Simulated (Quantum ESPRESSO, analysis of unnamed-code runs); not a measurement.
## Vibrations at C_P in GaP (F-43m) from displaced atoms (Quantum ESPRESSO)

Aim: the highest vibrational modes at C_P in GaP (F-43m), charge −1, from forces under small displacements. Model: a cell of 54 host atoms with 1 P taken out and 1 C put in.

Calculated with Quantum ESPRESSO 7.5; Quantum ESPRESSO plane-wave DFT, PBE, GBRV 1.5 PBE potentials; relaxation and finite-displacement force constants of a defect supercell.

## Step 1: The structure

The cell holds 54 atoms: 27 Ga, 26 P and 1 C. Cell: a = 11.657 Å, b = 11.657 Å, c = 11.657 Å, α = 60.0°, β = 60.0°, γ = 60.0°. It derives from GaP. Nearest the centre at fractional (0.583, 0.583, 0.250): C26 at 0.01 Å, Ga45 at 2.35 Å, Ga51 at 2.37 Å, Ga33 at 2.38 Å, Ga49 at 2.41 Å, P38 at 3.87 Å, P30 at 3.88 Å, P10 at 3.88 Å. The cell carries charge −1.

The host's cell was relaxed beforehand at this level; the supercell's shortest repeat is 11.7 Å, and it is sampled at the zone centre.

## Step 2: Relaxation

Harmonic modes want a structure without forces; the start is slightly displaced and has no symmetry.

Input file pw.in:

```
&CONTROL
  calculation = 'relax'
  prefix = 'pwscf'
  outdir = './tmp'
  pseudo_dir = './pseudo'
  tprnfor = .true.
  disk_io = 'low'
  nstep = 90
  forc_conv_thr = 0.00047
  etot_conv_thr = 0.0001
/
&SYSTEM
  ibrav = 0
  nat = 54
  ntyp = 3
  ecutwfc = 45
  ecutrho = 360
  nbnd = 332
  occupations = 'smearing'
  smearing = 'fd'
  degauss = 0.00073499
  tot_charge = -1
  nosym = .true.
/
&ELECTRONS
  conv_thr = 5d-08
  electron_maxstep = 100
  mixing_beta = 0.5
/
&IONS
  ion_dynamics = 'bfgs'
/
ATOMIC_SPECIES
Ga    69.7230 ga_pbe_v1.4.uspp.F.UPF
P     30.9738 p_pbe_v1.5.uspp.F.UPF
C     12.0110 c_pbe_v1.2.uspp.F.UPF
CELL_PARAMETERS angstrom
   0.0000000000    8.2425053631    8.2425053631
   8.2425053631    0.0000000000    8.2425053631
   8.2425053631    8.2425053631    0.0000000000
ATOMIC_POSITIONS crystal
Ga     0.0000212716   -0.0005201573    0.0005223960
P      0.2494943356    0.2487010312    0.2496782385
Ga     0.0007168923   -0.0016126269    0.3350554117
P      0.2513350346    0.2493144409    0.5828897305
Ga    -0.0009691842    0.0009159507    0.6659425525
P      0.2477278145    0.2514394003    0.9164926035
Ga    -0.0011192441    0.3311009235   -0.0012275019
P      0.2493074700    0.5845195197    0.2483859865
Ga    -0.0026027660    0.3313560119    0.3355959159
P      0.2505491361    0.5829904009    0.5826959335
Ga     0.0000672096    0.3314853804    0.6657300249
P      0.2509665155    0.5808972380    0.9176308117
Ga     0.0003032856    0.6653013245    0.0013061580
P      0.2502601890    0.9165225500    0.2499408375
Ga     0.0024203983    0.6667191028    0.3310514977
P      0.2522983437    0.9145855276    0.5825989243
Ga     0.0030974927    0.6649563609    0.6672096021
P      0.2516837976    0.9160323490    0.9151184764
Ga     0.3340659762   -0.0008536935    0.0005101411
P      0.5834203331    0.2486834064    0.2525308741
Ga     0.3328427260    0.0007222148    0.3329807973
P      0.5837079436    0.2492683454    0.5819044897
Ga     0.3323532888   -0.0014285577    0.6697308263
P      0.5828320834    0.2468753746    0.9183451741
Ga     0.3348100366    0.3341441900   -0.0016537494
C      0.5820729218    0.5839229976    0.2506649371
Ga     0.3345578092    0.3313299227    0.3348814296
P      0.5838205933    0.5826262911    0.5834877273
Ga     0.3324886529    0.3341570466    0.6654839287
P      0.5853922924    0.5824628876    0.9167298678
Ga     0.3336542204    0.6657272731    0.0008954562
P      0.5829019018    0.9181597578    0.2504216052
Ga     0.3332872635    0.6636404835    0.3340103037
P      0.5840894061    0.9142728742    0.5820231629
Ga     0.3344698027    0.6640165983    0.6696152840
P      0.5845365726    0.9163606302    0.9158372287
Ga     0.6672789854    0.0006660480   -0.0009870779
P      0.9151809854    0.2513415843    0.2496045618
Ga     0.6659114967    0.0012280343    0.3321695153
P      0.9185072197    0.2485102127    0.5832617813
Ga     0.6659396929    0.0005111234    0.6663180663
P      0.9177851178    0.2495418574    0.9134892406
Ga     0.6677850273    0.3290373652    0.0004223273
P      0.9159175821    0.5855000531    0.2492104194
Ga     0.6662857412    0.3359875035    0.3309174728
P      0.9150457138    0.5844558037    0.5848345321
Ga     0.6669244476    0.3350747991    0.6646342694
P      0.9163922402    0.5821640912    0.9168479350
Ga     0.6672175464    0.6684034457   -0.0028761288
P      0.9176979069    0.9156596750    0.2507265777
Ga     0.6664914959    0.6658223093    0.3329139908
P      0.9160450587    0.9167424666    0.5832720176
Ga     0.6686919486    0.6676514966    0.6631730582
P      0.9166252343    0.9173219773    0.9147898223
K_POINTS gamma
```

Launch:

```
> OMP_NUM_THREADS=1 mpirun -n 4 pw.x -in pw.in > pw.out
```

The log of the run:

```text
[shortened: banners, details of potentials and solvers, and blank lines are left out]
     gamma-point specific algorithms are used
     one sub-group per band group will be used
     scalapack distributed-memory algorithm (size of sub-group:  2*  2 procs)
     bravais-lattice index     =            0
     lattice parameter (alat)  =      22.0279  a.u.
     unit-cell volume          =    7557.9552 (a.u.)^3
     number of atoms/cell      =           54
     number of atomic types    =            3
     number of electrons       =       648.00
     number of Kohn-Sham states=          332
     kinetic-energy cutoff     =      45.0000  Ry
     charge density cutoff     =     360.0000  Ry
     scf convergence threshold =      5.0E-08
     mixing beta               =       0.5000
     number of iterations used =            8  plain     mixing
     energy convergence thresh.=      1.0E-04
     force convergence thresh. =      4.7E-04
     Exchange-correlation= SLA  PW   PBE  PBE
                           (   1   4   3   4   0   0   0)
     nstep                     =           90
     crystal axes: (cart. coord. in units of alat)
               a(1) = (   0.000000   0.707107   0.707107 )
               a(2) = (   0.707107   0.000000   0.707107 )
               a(3) = (   0.707107   0.707107   0.000000 )
     PseudoPot. # 1 for Ga read from file:
     ga_pbe_v1.4.uspp.F.UPF
     Pseudo is Ultrasoft + core correction, Zval = 19.0
[...]
PseudoPot. # 2 for P  read from file:
     p_pbe_v1.5.uspp.F.UPF
     Pseudo is Ultrasoft + core correction, Zval =  5.0
[...]
PseudoPot. # 3 for C  read from file:
     c_pbe_v1.2.uspp.F.UPF
     Pseudo is Ultrasoft + core correction, Zval =  4.0
     atomic species   valence    mass     pseudopotential
     Ga               19.00    69.72300     Ga( 1.00)
     P                 5.00    30.97380     P ( 1.00)
     C                 4.00    12.01100     C ( 1.00)
     No symmetry found
     site n.     atom                  positions (alat units)
         1        Ga     tau(   1) = (   0.0000016   0.0003844  -0.0003528  )
         2        P      tau(   2) = (   0.3524074   0.3529683   0.3522773  )
         3        Ga     tau(   3) = (   0.2357797   0.2374269  -0.0006334  )
         4        P      tau(   4) = (   0.5884572   0.5898860   0.3540126  )
[...]
number of k points=     1  Fermi-Dirac smearing, width (Ry)=  0.0007
                       cart. coord. in units 2pi/alat
        k(    1) = (   0.0000000   0.0000000   0.0000000), wk =   2.0000000
     Dense  grid:   435796 G-vectors     FFT dimensions: ( 135, 135, 135)
     Smooth grid:   154182 G-vectors     FFT dimensions: (  96,  96,  96)
     starting charge     619.9958, renormalised to     648.0000
     Self-consistent Calculation
     iteration #  1     ecut=    45.00 Ry     beta= 0.50
     total energy              =  -11513.44459511 Ry
     estimated scf accuracy    <     221.38501104 Ry
     iteration #  2     ecut=    45.00 Ry     beta= 0.50
     total energy              =  -11619.50903302 Ry
     estimated scf accuracy    <      89.74424970 Ry
     iteration #  3     ecut=    45.00 Ry     beta= 0.50
     total energy              =  -11628.23605460 Ry
     estimated scf accuracy    <      24.22918879 Ry
[...]
estimated scf accuracy    <       0.00006603 Ry
[... 127 further cycles ...]
     iteration #  5     ecut=    45.00 Ry     beta= 0.50
     total energy              =  -11629.16499487 Ry
     estimated scf accuracy    <       0.00000002 Ry
     iteration #  6     ecut=    45.00 Ry     beta= 0.50
     total energy              =  -11629.16499488 Ry
     estimated scf accuracy    <          2.3E-09 Ry
     iteration #  7     ecut=    45.00 Ry     beta= 0.50
     End of self-consistent calculation
          k = 0.0000 0.0000 0.0000 ( 19259 PWs)   bands (ev):
   -86.7822 -86.7821 -86.7819 -86.7818 -86.7817 -86.7816 -86.7776 -86.7775
   -86.7775 -86.7773 -86.7773 -86.7773 -86.7729 -86.7728 -86.7728 -86.7726
   -86.7726 -86.7724 -86.7498 -86.7496 -86.7495 -86.7492 -86.7477 -86.7475
   -86.7473 -86.7473 -86.7472 -86.7471 -86.7471 -86.7470 -86.7334 -86.7332
[...]
the Fermi energy is     7.7709 ev
!    total energy              =  -11629.16499488 Ry
     estimated scf accuracy    <          4.8E-10 Ry
     smearing contrib. (-TS)   =      -0.00000000 Ry
     internal energy E=F+TS    =  -11629.16499488 Ry
     The total energy is F=E-TS. E is the sum of the following terms:
     one-electron contribution =  -10809.94947849 Ry
     hartree contribution      =    5625.66583767 Ry
     xc contribution           =   -1469.63850787 Ry
     ewald contribution        =   -4975.24284618 Ry
     convergence has been achieved in   7 iterations
     Forces acting on atoms (cartesian axes, Ry/au):
     atom    1 type  1   force =     0.00011981   -0.00014212    0.00007022
     atom    2 type  2   force =    -0.00036827   -0.00027591    0.00034855
     atom    3 type  1   force =    -0.00010770    0.00017816    0.00015126
     atom    4 type  2   force =     0.00004956    0.00003006   -0.00004434
[...]
Total force =     0.002081     Total SCF correction =     0.000197
     Energy error            =      9.9E-06 Ry
     Gradient error          =      5.6E-04 Ry/Bohr
     number of scf cycles    =  16
     number of bfgs steps    =  15
     energy             old  =  -11629.1649850103 Ry
     energy             new  =  -11629.1649948790 Ry
     CASE: energy            _new < energy            _old
     new trust radius        =       0.0024599058 bohr
     new conv_thr            =       0.0000000005 Ry
ATOMIC_POSITIONS (crystal)
Ga               0.0006525947       -0.0005090044       -0.0008709599
P                0.2499196190        0.2494806143        0.2501047580
Ga               0.0006413138        0.0003426334        0.3325035195
P                0.2507559037        0.2498358345        0.5826455471
[...]
Self-consistent Calculation
     iteration #  1     ecut=    45.00 Ry     beta= 0.50
     total energy              =  -11629.16499971 Ry
     estimated scf accuracy    <       0.00000601 Ry
     iteration #  2     ecut=    45.00 Ry     beta= 0.50
     total energy              =  -11629.16500066 Ry
     estimated scf accuracy    <       0.00000469 Ry
     iteration #  3     ecut=    45.00 Ry     beta= 0.50
     total energy              =  -11629.16500156 Ry
     estimated scf accuracy    <       0.00000034 Ry
[...]
estimated scf accuracy    <       0.00000012 Ry
     iteration #  5     ecut=    45.00 Ry     beta= 0.50
     total energy              =  -11629.16500164 Ry
     estimated scf accuracy    <       0.00000002 Ry
     iteration #  6     ecut=    45.00 Ry     beta= 0.50
     total energy              =  -11629.16500164 Ry
     estimated scf accuracy    <          1.8E-09 Ry
     iteration #  7     ecut=    45.00 Ry     beta= 0.50
     End of self-consistent calculation
          k = 0.0000 0.0000 0.0000 ( 19259 PWs)   bands (ev):
   -86.7820 -86.7819 -86.7819 -86.7817 -86.7816 -86.7814 -86.7774 -86.7774
   -86.7773 -86.7773 -86.7772 -86.7771 -86.7728 -86.7728 -86.7726 -86.7725
   -86.7724 -86.7724 -86.7500 -86.7499 -86.7498 -86.7494 -86.7478 -86.7476
   -86.7476 -86.7475 -86.7474 -86.7473 -86.7473 -86.7472 -86.7340 -86.7338
[...]
the Fermi energy is     7.7701 ev
!    total energy              =  -11629.16500164 Ry
     estimated scf accuracy    <          4.4E-10 Ry
     smearing contrib. (-TS)   =      -0.00000000 Ry
     internal energy E=F+TS    =  -11629.16500164 Ry
     The total energy is F=E-TS. E is the sum of the following terms:
     one-electron contribution =  -10810.10165360 Ry
     hartree contribution      =    5625.74130928 Ry
     xc contribution           =   -1469.63876337 Ry
     ewald contribution        =   -4975.16589395 Ry
     convergence has been achieved in   7 iterations
     Forces acting on atoms (cartesian axes, Ry/au):
     atom    1 type  1   force =     0.00012563   -0.00006684    0.00005071
     atom    2 type  2   force =    -0.00030319   -0.00024743    0.00032070
     atom    3 type  1   force =    -0.00006571    0.00016839    0.00035197
     atom    4 type  2   force =     0.00007065    0.00003148   -0.00010044
[...]
Total force =     0.001743     Total SCF correction =     0.000219
     SCF correction compared to forces is large: reduce conv_thr to get better values
     Energy error            =      6.8E-06 Ry
     Gradient error          =      4.5E-04 Ry/Bohr
     bfgs converged in  17 scf cycles and  16 bfgs steps
     (criteria: energy <  1.0E-04 Ry, force <  4.7E-04 Ry/Bohr)
     End of BFGS Geometry Optimization
     Final energy             =  -11629.1650016435 Ry
Begin final coordinates
ATOMIC_POSITIONS (crystal)
Ga               0.0006525947       -0.0005090044       -0.0008709599
P                0.2499196190        0.2494806143        0.2501047580
Ga               0.0006413138        0.0003426334        0.3325035195
P                0.2507559037        0.2498358345        0.5826455471
[...]
End final coordinates
   JOB DONE.
```

It took 26 min on 4 MPI ranks of Arm Neoverse V1, shared host; peak memory 2.6 GiB.

Relaxation path:

```
step  energy less that of the first step (eV)
   0                                   0.0000
   1                                  -0.6699
   2                                  -1.2375
   3                                  -1.8081
   4                                  -2.0310
   5                                  -2.0756
   6                                  -2.1175
   7                                  -2.1302
   8                                  -2.1330
   9                                  -2.1346
  10                                  -2.1354
  11                                  -2.1356
  12                                  -2.1358
  13                                  -2.1361
  14                                  -2.1363
  15                                  -2.1365
  16                                  -2.1366
```

The atoms that moved most (Å):

```
atom      dx      dy      dz  length
Ga49   0.188   0.202  -0.203   0.343
Ga33  -0.167   0.178   0.208   0.321
Ga51  -0.177  -0.180  -0.176   0.307
Ga45   0.176  -0.164   0.162   0.290
 P32  -0.057   0.011  -0.046   0.074
  P8   0.010   0.058   0.031   0.066
 P28  -0.038  -0.041   0.013   0.057
 Ga7   0.041   0.024   0.031   0.057
```

From the first step to the last the energy fell by 2.137 eV, and the largest move was 0.34 Å (Ga49).

## Step 3: Displaced atoms

Forces at +u and −u give one row of force constants by a central difference; the threshold is tighter, since small differences of forces are read.

5 atoms, the light atom and those nearest to it (C26, Ga33, Ga45, Ga49 and Ga51) are moved by ±0.015 Å along x, y and z, one at a time: 30 runs. The first:

Input file pw.in:

```
&CONTROL
  calculation = 'scf'
  prefix = 'pwscf'
  outdir = './tmp'
  pseudo_dir = './pseudo'
  tprnfor = .true.
  disk_io = 'low'
/
&SYSTEM
  ibrav = 0
  nat = 54
  ntyp = 3
  ecutwfc = 45
  ecutrho = 360
  nbnd = 332
  occupations = 'smearing'
  smearing = 'fd'
  degauss = 0.00073499
  tot_charge = -1
  nosym = .true.
/
&ELECTRONS
  conv_thr = 1d-09
  electron_maxstep = 100
  mixing_beta = 0.5
  startingpot = 'file'
  startingwfc = 'file'
/
ATOMIC_SPECIES
Ga    69.7230 ga_pbe_v1.4.uspp.F.UPF
P     30.9738 p_pbe_v1.5.uspp.F.UPF
C     12.0110 c_pbe_v1.2.uspp.F.UPF
CELL_PARAMETERS angstrom
   0.0000000000    8.2425053631    8.2425053631
   8.2425053631    0.0000000000    8.2425053631
   8.2425053631    8.2425053631    0.0000000000
ATOMIC_POSITIONS crystal
Ga     0.0006525947   -0.0005090044   -0.0008709599
P      0.2499196190    0.2494806143    0.2501047580
[... 23 atom lines left out ...]
C      0.5825481978    0.5840478594    0.2505951271
[... 5 atom lines left out ...]
P      0.5842138416    0.9112481380    0.2504401662
Ga     0.3668253579    0.6553389934    0.3220539191
[... 11 atom lines left out ...]
Ga     0.6555280054    0.3664481100    0.3218019033
[... 3 atom lines left out ...]
Ga     0.6557591451    0.6551883893    0.0331178185
[... 1 atom line left out ...]
Ga     0.6556673126    0.6553451573    0.3219333907
[... 2 atom lines left out ...]
P      0.9164696537    0.9155103383    0.9170351602
K_POINTS gamma
```

The log of the run:

```text
[shortened: banners, details of potentials and solvers, and blank lines are left out]
[banner, memory and clock lines left out]
     gamma-point specific algorithms are used
     one sub-group per band group will be used
     bravais-lattice index     =            0
     lattice parameter (alat)  =      22.0279  a.u.
     unit-cell volume          =    7557.9552 (a.u.)^3
     number of atoms/cell      =           54
     number of atomic types    =            3
     number of electrons       =       648.00
     number of Kohn-Sham states=          332
     kinetic-energy cutoff     =      45.0000  Ry
     charge density cutoff     =     360.0000  Ry
     scf convergence threshold =      1.0E-09
     mixing beta               =       0.5000
     number of iterations used =            8  plain     mixing
     Exchange-correlation= SLA  PW   PBE  PBE
                           (   1   4   3   4   0   0   0)
     crystal axes: (cart. coord. in units of alat)
[...]
The initial density is read from file :
     ./tmp/pwscf.save/charge-density
     Self-consistent Calculation
     iteration #  1     ecut=    45.00 Ry     beta= 0.50
     total energy              =  -11629.16265901 Ry
     estimated scf accuracy    <       0.00786333 Ry
     iteration #  2     ecut=    45.00 Ry     beta= 0.50
[...]
total energy              =  -11629.16490125 Ry
     estimated scf accuracy    <          3.4E-09 Ry
     iteration # 10     ecut=    45.00 Ry     beta= 0.50
[...]
k = 0.0000 0.0000 0.0000 ( 19259 PWs)   bands (ev):
   -86.7837 -86.7819 -86.7819 -86.7817 -86.7813 -86.7799 -86.7791 -86.7774
[...]
the Fermi energy is     7.7700 ev
!    total energy              =  -11629.16490125 Ry
     estimated scf accuracy    <          8.7E-10 Ry
[...]
convergence has been achieved in  10 iterations
     Forces acting on atoms (cartesian axes, Ry/au):
     atom    1 type  1   force =     0.00010687   -0.00003080    0.00002125
[...]
Total force =     0.008314     Total SCF correction =     0.000234
```

It took 89 s on 4 MPI ranks; peak memory 2.3 GiB.

Force on C26 when it is itself moved (eV/Å):

```
move       Fx       Fy       Fz
  −x   0.1839   0.0047  -0.0051
  +x  -0.1827   0.0042  -0.0045
  −y   0.0008   0.1874  -0.0049
  +y   0.0004  -0.1785  -0.0048
  −z   0.0003   0.0044   0.1784
  +z   0.0009   0.0045  -0.1880
```

The 30 runs took 58 min together.

## Step 4: The modes

The force constants among the moved atoms are symmetrised, corrected on the diagonal by the sum over all atoms, weighted by the masses and diagonalised.

Frequencies (cm⁻¹): 144, 144, 144, 163, 163, 163, 189, 189, 192, 192, 192, 245, 540, 541, 541.

The highest, neighbours within 1.3 cm⁻¹ together:

```
mode (cm⁻¹)  modes   mostly on  share
        541      3         C26   0.94
        245      1  4 Ga atoms   1.00
        192      3  4 Ga atoms   1.00
        189      2  4 Ga atoms   1.00
        163      3  4 Ga atoms   1.00
```

With one mass changed (modes that lie mostly on that atom and can be followed):

```
atom  new mass (u)  mode (cm⁻¹)  with the new mass (cm⁻¹)  old over new
 C26        13.003          542                       522         1.038
 C26        13.003          541                       521         1.038
 C26        13.003          540                       520         1.038
```

## Step 5: Outcome

```json
{
 "atoms displaced": "5",
 "highest modes": "541 (3 modes), 245, 192 (3 modes), 189 (2 modes) cm⁻¹",
 "highest mode lies on": "C26, share 0.94"
}
```

In words: The highest mode lies at 541 cm⁻¹, with a share of 0.94 on C26. In the relaxed cell the nearest neighbours of C26 are Ga49 at 2.06 Å, Ga33 at 2.06 Å and Ga51 at 2.06 Å. A mass of 13.00 u on C26 moves the 542 cm⁻¹ mode to 522 cm⁻¹, a ratio of 1.038 against 1.040 for the atom alone on a fixed wall. The host's spectrum isn't part of this session; modes inside it are discrete here only because the other atoms are held. The runs told in this session's steps took 84 min of wall time together, on 4 MPI ranks. Limits: harmonic modes at zero temperature, one cell at the zone centre, and PBE's own bond lengths, which move frequencies by a few per cent; hydrogen in a bridge or a short hydrogen bond is strongly anharmonic, and modes on the outer displaced atoms depend on the cut.

[Logs are printed without paths, hosts, clocks, repeated set-up lines and the standing remarks that a program may print on its own settings, such as how far it seeks lower states.]

[Hosts, paths, dates, database ids (printed as entryN), source tags and the programs' standing remarks are cut or masked in the printed files.]
